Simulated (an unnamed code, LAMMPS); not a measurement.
# Molecular dynamics of glassy 48SiO2-26Al2O3-13ZnO-13CaO (mol %) (150 atoms)

How do the atoms of glassy 48SiO2-26Al2O3-13ZnO-13CaO (mol %) (150 atoms) move, and what local order do they keep?

Calculated with the unnamed code; Kohn-Sham DFT, PBE, PAW (set soft_2), plane waves.

This is a report of a sequence of runs, with most program output left out.

## 1. The starting structure

The cell holds 150 atoms: 22 Si, 24 Al, 6 Zn, 6 Ca and 92 O. Its edges and angles: a = 12.309 Å, b = 12.309 Å, c = 12.309 Å, α = 90.0°, β = 90.0°, γ = 90.0°. 150 atoms (22 Si, 24 Al, 6 Zn, 6 Ca, 92 O) placed at random at 2.84 g/cm³, melted at 4000 K for 10 ps at fixed volume with the Morse and Coulomb pair potential with partial charges (Pedone, Malavasi, Menziani, Cormack and Segre, J. Phys. Chem. B 110, 11780 (2006)). Quenched from 4000 K to 300 K at 20 K/ps and fixed volume, held 10 ps at zero pressure.

What the set-up can't give: The quench rate of 20 K/ps is many orders above laboratory rates, so the cell is likely richer in defects and strain than a real sample. The network of bonds at the start is that of the classical potential that made the cell. The Brillouin zone is sampled at Γ only, in a cell whose shortest periodic width is 12 Å.

## 2. The classical run that made the cell

A classical potential makes the cell.

This step: classical MD, Morse and Coulomb pair potential with partial charges (Pedone, Malavasi, Menziani, Cormack and Segre, J. Phys. Chem. B 110, 11780 (2006)) (LAMMPS 22 Jul 2025 - Update 4).

Input file in.lmp:

```
# melt-quench of Si22Al24Zn6Ca6O92
units metal
atom_style charge
boundary p p p
region box block 0 12.5413 0 12.5413 0 12.5413
create_box 5 box
mass 1 28.0850   # Si
mass 2 26.9815   # Al
mass 3 65.3800   # Zn
mass 4 40.0780   # Ca
mass 5 15.9990   # O
create_atoms 1 random 22 780751 NULL overlap 1.5 maxtry 2000
create_atoms 2 random 24 780758 NULL overlap 1.5 maxtry 2000
create_atoms 3 random 6 780765 NULL overlap 1.5 maxtry 2000
create_atoms 4 random 6 780772 NULL overlap 1.5 maxtry 2000
create_atoms 5 random 92 780779 NULL overlap 1.5 maxtry 2000
pair_style hybrid/overlay pedone 5.5 coul/long 8.0
pair_coeff * * coul/long
pair_coeff 1 5 pedone 0.340554 2.006700 2.100000 1   # Si-O
pair_coeff 2 5 pedone 0.361581 1.900442 2.164818 0.9   # Al-O
pair_coeff 3 5 pedone 0.001221 3.150679 2.851850 1   # Zn-O
pair_coeff 4 5 pedone 0.030211 2.241334 2.923245 5   # Ca-O
pair_coeff 5 5 pedone 0.042395 1.379316 3.618701 22   # O-O
set type 1 charge 2.4
set type 2 charge 1.8
set type 3 charge 1.2
set type 4 charge 1.2
set type 5 charge -1.2
kspace_style pppm 1.0e-4
neigh_modify delay 0 every 1 check yes
thermo_style custom step time temp pe press density
thermo_modify norm yes
timestep 0.002
thermo 100
# [... 15 lines left out ...]
fix md all nvt temp 4000 300 0.2
run 92500 post no
unfix md
thermo 1666
fix md all npt temp 300 300 0.2 iso 0 0 2
run 5000 post no
unfix md
write_dump all custom glass.dump id type xs ys zs modify sort id
```

Launch:

```
lmp -in in.lmp -log none -nocite
```

## 3. Single point at the start

A single point comes first, to see the forces before anything moves.

Input file input.yaml:

```yaml
crystal:
  lattice:
    - [12.3086, 0.0, 0.0]
    - [0.0, 12.3086, 0.0]
    - [0.0, 0.0, 12.3086]
  atoms:
    - { symbol: Si, position: [0.13777, 0.92918, 0.91975] }
    - { symbol: Si, position: [0.46556, 0.93378, 0.35526] }
    - { symbol: Si, position: [0.67413, 0.30246, 0.45328] }
    - { symbol: Si, position: [0.90369, 0.64699, 0.48653] }
    - { symbol: Si, position: [0.69407, 0.18024, 0.22328] }
    - { symbol: Si, position: [0.7485, 0.45412, 0.94642] }
    - { symbol: Si, position: [0.72714, 0.55069, 0.37132] }
    - { symbol: Si, position: [0.31146, 0.19133, 0.00088] }
    - { symbol: Si, position: [0.14029, 0.90069, 0.4828] }
    - { symbol: Si, position: [0.51331, 0.05794, 0.83288] }
    - { symbol: Si, position: [0.247, 0.73852, 0.02539] }
    - { symbol: Si, position: [0.62922, 0.956, 0.55212] }
    - { symbol: Si, position: [0.10218, 0.83094, 0.23214] }
    - { symbol: Si, position: [0.35126, 0.1615, 0.31668] }
    - { symbol: Si, position: [0.20371, 0.41194, 0.09541] }
    - { symbol: Si, position: [0.94404, 0.20123, 0.83311] }
    - { symbol: Si, position: [0.94515, 0.20418, 0.23352] }
    - { symbol: Si, position: [0.08086, 0.37795, 0.54076] }
    - { symbol: Si, position: [0.82445, 0.88752, 0.39683] }
    - { symbol: Si, position: [0.07067, 0.40891, 0.78597] }
    - { symbol: Si, position: [0.6704, 0.88682, 0.93252] }
    - { symbol: Si, position: [0.50139, 0.61541, 0.46001] }
    - { symbol: Al, position: [0.48748, 0.38992, 0.58153] }
    - { symbol: Al, position: [0.58561, 0.94494, 0.15728] }
    - { symbol: Al, position: [0.29277, 0.66426, 0.7686] }
    - { symbol: Al, position: [0.90869, 0.84589, 0.84648] }
    - { symbol: Al, position: [0.00067, 0.00291, 0.66898] }
    - { symbol: Al, position: [0.15863, 0.62335, 0.56349] }
    - { symbol: Al, position: [0.19215, 0.1285, 0.77979] }
    - { symbol: Al, position: [0.15914, 0.07679, 0.1621] }
    - { symbol: Al, position: [0.35743, 0.96852, 0.01929] }
    - { symbol: Al, position: [0.9558, 0.42194, 0.10515] }
    [... 112 atom lines left out ...]
    - { symbol: O, position: [0.858, 0.77159, 0.45973] }
    - { symbol: O, position: [0.25487, 0.65717, 0.47032] }
    - { symbol: O, position: [0.16933, 0.47178, 0.55172] }
    - { symbol: O, position: [0.36878, 0.72918, 0.0545] }
    - { symbol: O, position: [0.37064, 0.84479, 0.34626] }
    - { symbol: O, position: [0.99646, 0.40664, 0.45214] }
kpoints:
  mp_grid: { grid: [1, 1, 1] }
hamiltonian:
  xc: pbe
scf:
  occupations: { method: fermi_dirac, width: 0.078 }
output:
  forces: true
```

Launch:

```
dft run input.yaml --threads 4 --pin off --max-ram 8192MiB --backend cpu --events-out ev --progress --plain --runs-dir out
```

It took 26 s on 4 threads of Arm Neoverse V2, shared host; peak memory 3 GiB.

Read from the output:

```yaml
free_energy: -110071.2994 eV
free_energy_per_atom: -733.8087 eV/atom
scf_cycles: 10
r_m_s_force_component: 1.362 eV/Å
longest_force: 6.735 eV/Å
fermi_energy: 6.588 eV
```

The r.m.s. force component of 1.4 eV/Å sets the starting point.

Length of the force by element:

| element | coordination | atoms | mean length of the force (eV/Å) | spread | least | most |
| --- | --- | --- | --- | --- | --- | --- |
| Al | all | 24 | 1.71 | 0.750 | 0.504 | 3.21 |
| Ca | all | 6 | 0.972 | 0.181 | 0.647 | 1.17 |
| O | all | 92 | 2.02 | 1.21 | 0.223 | 6.74 |
| Si | all | 22 | 2.94 | 1.30 | 1.35 | 6.64 |
| Zn | all | 6 | 1.03 | 0.43 | 0.211 | 1.66 |

## 4. Dynamics started at 900 K

Without a thermostat the total energy must stay constant, which tests forces and time step. The time step is 1.0 fs.

Changes to input.yaml since step 3:

```diff
@@ -15 +15,8 @@
   forces: true
+md:
+  timestep: 1.0
+  n_steps: 116
+  ensemble: nve
+  temperature: 900
+  initial_velocities: maxwell_boltzmann
+  seed: 7349
```

Run time: 32 min. Hardware: 4 threads; peak memory 3.3 GiB; 2.1 h of CPU time.

The program notes that it switched symmetry off.

Rows from the run:

| time (fs) | T (K) | potential (meV/atom) | conserved (meV/atom) |
| --- | --- | --- | --- |
| 0.0 | 900 | 0.0 | 0.00 |
| 8.0 | 826 | 9.6 | 0.03 |
| 15.0 | 794 | 13.6 | 0.01 |
| 23.0 | 765 | 17.3 | 0.02 |
| 31.0 | 658 | 31.1 | 0.07 |
| 39.0 | 755 | 18.6 | -0.02 |
| 46.0 | 733 | 21.5 | 0.03 |
| 54.0 | 718 | 23.4 | 0.02 |
| 62.0 | 752 | 19.1 | 0.04 |
| 70.0 | 787 | 14.4 | -0.02 |
| 77.0 | 660 | 30.8 | 0.07 |
| 85.0 | 719 | 23.2 | 0.01 |
| 93.0 | 730 | 21.9 | 0.05 |
| 101.0 | 797 | 13.2 | 0.00 |
| 108.0 | 791 | 14.0 | 0.02 |
| 116.0 | 745 | 19.9 | 0.03 |

Mean square displacement from the first frame to the last: Si 0.051 Å², Al 0.082 Å², Zn 0.11 Å², Ca 0.12 Å², O 0.12 Å².

The mean square displacement by time lag:

| time lag (fs) | Al (Å²) | Ca (Å²) | O (Å²) | Si (Å²) | Zn (Å²) |
| --- | --- | --- | --- | --- | --- |
| 1.0 | 6.7e-5 | 4.5e-5 | 1.2e-4 | 7.0e-5 | 2.2e-5 |
| 5.0 | 0.00163 | 0.00110 | 0.00289 | 0.00169 | 5.4e-4 |
| 8.0 | 0.00406 | 0.00279 | 0.00706 | 0.00409 | 0.00137 |
| 12.0 | 0.00863 | 0.00612 | 0.0146 | 0.00823 | 0.00302 |
| 17.0 | 0.0157 | 0.0118 | 0.0254 | 0.0137 | 0.00585 |
| 22.0 | 0.0232 | 0.0188 | 0.0362 | 0.0183 | 0.00939 |
| 24.0 | 0.0261 | 0.0218 | 0.0403 | 0.0198 | 0.0110 |
| 29.0 | 0.0328 | 0.0300 | 0.0504 | 0.0228 | 0.0152 |
| 34.0 | 0.0387 | 0.0386 | 0.0603 | 0.0255 | 0.0197 |
| 36.0 | 0.0408 | 0.0421 | 0.0642 | 0.0266 | 0.0216 |
| 41.0 | 0.0459 | 0.0508 | 0.0738 | 0.0298 | 0.0263 |
| 46.0 | 0.0507 | 0.0594 | 0.0827 | 0.0334 | 0.0311 |
| 50.0 | 0.0545 | 0.0661 | 0.0886 | 0.0364 | 0.0348 |
| 53.0 | 0.0573 | 0.0710 | 0.0923 | 0.0384 | 0.0377 |
| 58.0 | 0.0619 | 0.0786 | 0.0973 | 0.0415 | 0.0424 |

Over the second half of 116 fs the temperature averages 748 K with swings of 43 K r.m.s. The conserved energy stays within 0.12 meV/atom, peak to peak. From first frame to last O has the largest mean square displacement, 0.12 Å² at the end; the farthest move is 0.77 Å. The mean temperature of 748 K lies well off the 900 K of the input: without a thermostat, part of the starting kinetic energy flows into potential energy (about half from a start near a minimum). The count of bonds goes from 243 in the first frame to 244 in the last, by one set of cutoffs: 4 pairs passed out of them and 5 came within. The run spans 0.12 ps, too short for its means to be equilibrium values.

## 5. Local order late in the run

The g(r) is a mean over the second half; what follows it is taken at the last frame.

Bonds before and after, by the cutoffs listed below:

| pair | bonds before | bonds after | mean before (Å) | mean after (Å) | spread before (Å) | spread after (Å) |
| --- | --- | --- | --- | --- | --- | --- |
| O-Al | 96 | 95 | 1.759 | 1.784 | 0.079 | 0.082 |
| O-Si | 88 | 88 | 1.610 | 1.648 | 0.061 | 0.056 |
| O-Ca | 33 | 35 | 2.490 | 2.449 | 0.187 | 0.202 |
| O-Zn | 26 | 26 | 2.050 | 2.059 | 0.114 | 0.171 |

Density 3.00 g/cm³, 12.43 Å³ an atom.

Mean of 16 frames. g(r), total and by pair (bins of 0.2 Å):

| r (Å) | total | O-O | O-Al | O-Si | O-Ca | O-Zn | Al-Al |
| --- | --- | --- | --- | --- | --- | --- | --- |
| 1.40 | 0.01 | 0.00 | 0.00 | 0.06 | 0.00 | 0.00 | 0.00 |
| 1.60 | 2.02 | 0.00 | 1.54 | 9.60 | 0.00 | 0.00 | 0.00 |
| 1.80 | 2.04 | 0.00 | 7.78 | 2.26 | 0.00 | 2.08 | 0.00 |
| 2.00 | 0.35 | 0.00 | 0.79 | 0.00 | 0.55 | 3.38 | 0.00 |
| 2.20 | 0.23 | 0.00 | 0.03 | 0.00 | 2.07 | 2.56 | 0.00 |
| 2.40 | 0.31 | 0.38 | 0.07 | 0.00 | 2.80 | 0.21 | 0.00 |
| 2.60 | 1.09 | 2.46 | 0.19 | 0.01 | 1.73 | 0.35 | 0.00 |
| 2.80 | 1.23 | 2.72 | 0.22 | 0.06 | 0.61 | 0.41 | 0.81 |
| 3.00 | 1.12 | 1.61 | 0.38 | 0.24 | 0.63 | 0.55 | 3.03 |
| 3.20 | 1.02 | 0.92 | 0.57 | 0.62 | 0.58 | 0.24 | 3.17 |
| 3.40 | 0.89 | 0.71 | 1.18 | 0.78 | 0.58 | 0.97 | 0.88 |
| 3.60 | 0.99 | 0.78 | 1.27 | 1.28 | 0.81 | 1.05 | 0.62 |
| 3.80 | 0.99 | 0.80 | 1.35 | 1.18 | 0.90 | 1.22 | 0.61 |
| 4.00 | 1.12 | 0.70 | 1.36 | 1.95 | 1.17 | 1.25 | 0.90 |
| 4.20 | 1.21 | 0.65 | 1.74 | 1.92 | 0.81 | 1.73 | 1.04 |
| 4.40 | 1.13 | 0.76 | 1.33 | 1.55 | 1.36 | 1.44 | 0.68 |
| 4.60 | 0.92 | 0.89 | 0.99 | 0.89 | 1.27 | 1.02 | 0.54 |
| 4.80 | 0.95 | 1.16 | 0.74 | 0.64 | 1.64 | 0.95 | 0.94 |
| 5.00 | 1.00 | 1.33 | 0.70 | 0.68 | 0.97 | 0.73 | 0.91 |
| 5.20 | 0.96 | 1.37 | 0.67 | 0.54 | 0.81 | 0.62 | 0.93 |
| 5.40 | 1.01 | 1.26 | 0.79 | 0.81 | 0.92 | 0.73 | 0.77 |
| 5.60 | 0.95 | 1.06 | 0.81 | 0.82 | 0.83 | 0.66 | 1.11 |
| 5.80 | 1.00 | 0.95 | 0.91 | 1.00 | 0.91 | 1.25 | 1.04 |
| 6.00 | 0.98 | 0.89 | 1.11 | 1.14 | 0.81 | 0.85 | 1.07 |

Bonds by pair of elements; cutoffs follow the first minimum of g(r), held within bounds set by covalent radii, and pairs that aren't listed don't count as bonded:

| pair A-B | cutoff (Å) | bonds | mean length (Å) | spread (Å) | shortest (Å) | B about A | A about B |
| --- | --- | --- | --- | --- | --- | --- | --- |
| O-Al | 2.23 | 95 | 1.78 | 0.082 | 1.64 | 1.03 | 3.96 |
| O-Si | 2.16 | 88 | 1.65 | 0.056 | 1.53 | 0.957 | 4 |
| O-Ca | 2.93 | 35 | 2.45 | 0.202 | 1.99 | 0.38 | 5.83 |
| O-Zn | 2.48 | 26 | 2.06 | 0.171 | 1.73 | 0.283 | 4.33 |

How many atoms have how many bonded neighbours:

| element | mean | 2 | 3 | 4 | 5 | 6 | 7 |
| --- | --- | --- | --- | --- | --- | --- | --- |
| Al | 3.96 | 0 | 1 | 23 | 0 | 0 | 0 |
| Ca | 5.83 | 0 | 0 | 0 | 2 | 3 | 1 |
| O | 2.65 | 34 | 56 | 2 | 0 | 0 | 0 |
| Si | 4 | 0 | 0 | 22 | 0 | 0 | 0 |
| Zn | 4.33 | 0 | 0 | 4 | 2 | 0 | 0 |

Bond angles, per cent of each kind in bins of 5°:

| angle (°) | O-Al-O | O-Si-O | O-Ca-O | Al-O-Si | O-Zn-O |
| --- | --- | --- | --- | --- | --- |
| 55–60 | 0.0 | 0.0 | 4.7 | 0.0 | 0.0 |
| 60–65 | 0.0 | 0.0 | 9.3 | 0.0 | 0.0 |
| 65–70 | 0.0 | 0.0 | 1.2 | 0.0 | 2.3 |
| 70–75 | 0.0 | 0.0 | 7.0 | 0.0 | 2.3 |
| 75–80 | 0.0 | 0.0 | 2.3 | 0.0 | 6.8 |
| 80–85 | 0.0 | 0.0 | 9.3 | 0.0 | 2.3 |
| 85–90 | 5.0 | 0.8 | 3.5 | 0.0 | 20.5 |
| 90–95 | 9.2 | 1.5 | 5.8 | 0.0 | 6.8 |
| 95–100 | 11.3 | 8.3 | 10.5 | 0.0 | 6.8 |
| 100–105 | 14.9 | 21.2 | 4.7 | 1.8 | 4.5 |
| 105–110 | 17.7 | 27.3 | 5.8 | 1.8 | 6.8 |
| 110–115 | 11.3 | 21.2 | 2.3 | 5.5 | 6.8 |
| 115–120 | 14.2 | 11.4 | 7.0 | 10.9 | 6.8 |
| 120–125 | 7.1 | 5.3 | 5.8 | 7.3 | 2.3 |
| 125–130 | 4.3 | 2.3 | 4.7 | 16.4 | 2.3 |
| 130–135 | 2.1 | 0.8 | 1.2 | 10.9 | 9.1 |
| 135–140 | 0.0 | 0.0 | 2.3 | 10.9 | 4.5 |
| 140–145 | 1.4 | 0.0 | 0.0 | 10.9 | 0.0 |
| 145–150 | 0.0 | 0.0 | 3.5 | 10.9 | 2.3 |
| 150–155 | 1.4 | 0.0 | 1.2 | 3.6 | 4.5 |
| 155–160 | 0.0 | 0.0 | 3.5 | 3.6 | 0.0 |
| 160–165 | 0.0 | 0.0 | 1.2 | 1.8 | 0.0 |
| 165–170 | 0.0 | 0.0 | 2.3 | 1.8 | 0.0 |
| 170–175 | 0.0 | 0.0 | 1.2 | 1.8 | 2.3 |

Bond angles (no mean is given where the spread exceeds 20°):

| angle | count | mean (°) | spread (°) |
| --- | --- | --- | --- |
| O-Al-O | 141 | 109 | 12.4 |
| O-Si-O | 132 | 109 | 7.6 |
| O-Ca-O | 86 | - | - |
| Al-O-Si | 55 | 134 | 15 |
| O-Zn-O | 44 | - | - |

Oxygen atoms by the number of network formers (Si, P, Ge, B, Al, As, Ga) bound to them:

| network formers bound to O | O atoms | per cent |
| --- | --- | --- |
| 0 | 0 | 0 |
| 1 | 9 | 9.8 |
| 2 | 75 | 81.5 |
| 3 | 8 | 8.7 |

Network units: each former by its oxygen neighbours and how many of them bridge to another former:

| former | O neighbours | bridging O | atoms |
| --- | --- | --- | --- |
| Si | 4 | 3 | 8 |
| Si | 4 | 4 | 14 |
| Al | 3 | 3 | 1 |
| Al | 4 | 3 | 1 |
| Al | 4 | 4 | 22 |

Bond length by coordination (bonds to H left out):

| element | coordination | atoms | mean bond length (Å) |
| --- | --- | --- | --- |
| Al | 3 | 1 | 1.77 |
| Al | 4 | 23 | 1.78 |
| Ca | 5 | 2 | 2.37 |
| Ca | 6 | 3 | 2.47 |
| Ca | 7 | 1 | 2.50 |
| O | 2 | 34 | 1.69 |
| O | 3 | 56 | 1.92 |
| O | 4 | 2 | 2.06 |
| Zn | 4 | 4 | 2.03 |
| Zn | 5 | 2 | 2.11 |

Rings of the network by King's shortest-path rule, up to 12 atoms, one path for each pair of neighbours; H, halogens, alkali and alkaline-earth atoms are left out, and the last column divides by all other atoms, bonded or not:

| ring size (atoms) | rings | per network atom |
| --- | --- | --- |
| 4 | 8 | 0.056 |
| 6 | 10 | 0.069 |
| 8 | 34 | 0.236 |
| 10 | 40 | 0.278 |
| 12 | 30 | 0.208 |

First main peaks of g(r), for some of the pairs, lie near 2.7 Å (O-O), 1.8 Å (O-Al), 1.6 Å (O-Si), 2.5 Å (O-Ca) and 2.0 Å (O-Zn). With the cutoffs above, 96 % of Al atoms have 4, 50 % of Ca atoms have 6, 61 % of O atoms have 3 and all Si atoms have 4 bonded neighbours. The O-Al-O angle averages 109° with a spread of 12°. Counting bonds to Si and Al alone, not to Zn, 82 % of the oxygens join two of these atoms and 10 % one; 9 % join three. The commonest Al unit has 4 oxygens, 4 of them shared with other formers (22 of 24 atoms). Rings of 10 atoms are the most common (33 % of those counted); sizes run from 4 to 12, where the search stops.

(Continued in part 2 of 2.)

[Logs are printed without paths, hosts, clocks, repeated set-up lines and the standing remarks that a program may print on its own settings, such as how far it seeks lower states.]

[Hosts, paths, dates, database ids (printed as entryN), source tags and the programs' standing remarks are cut or masked in the printed files.]
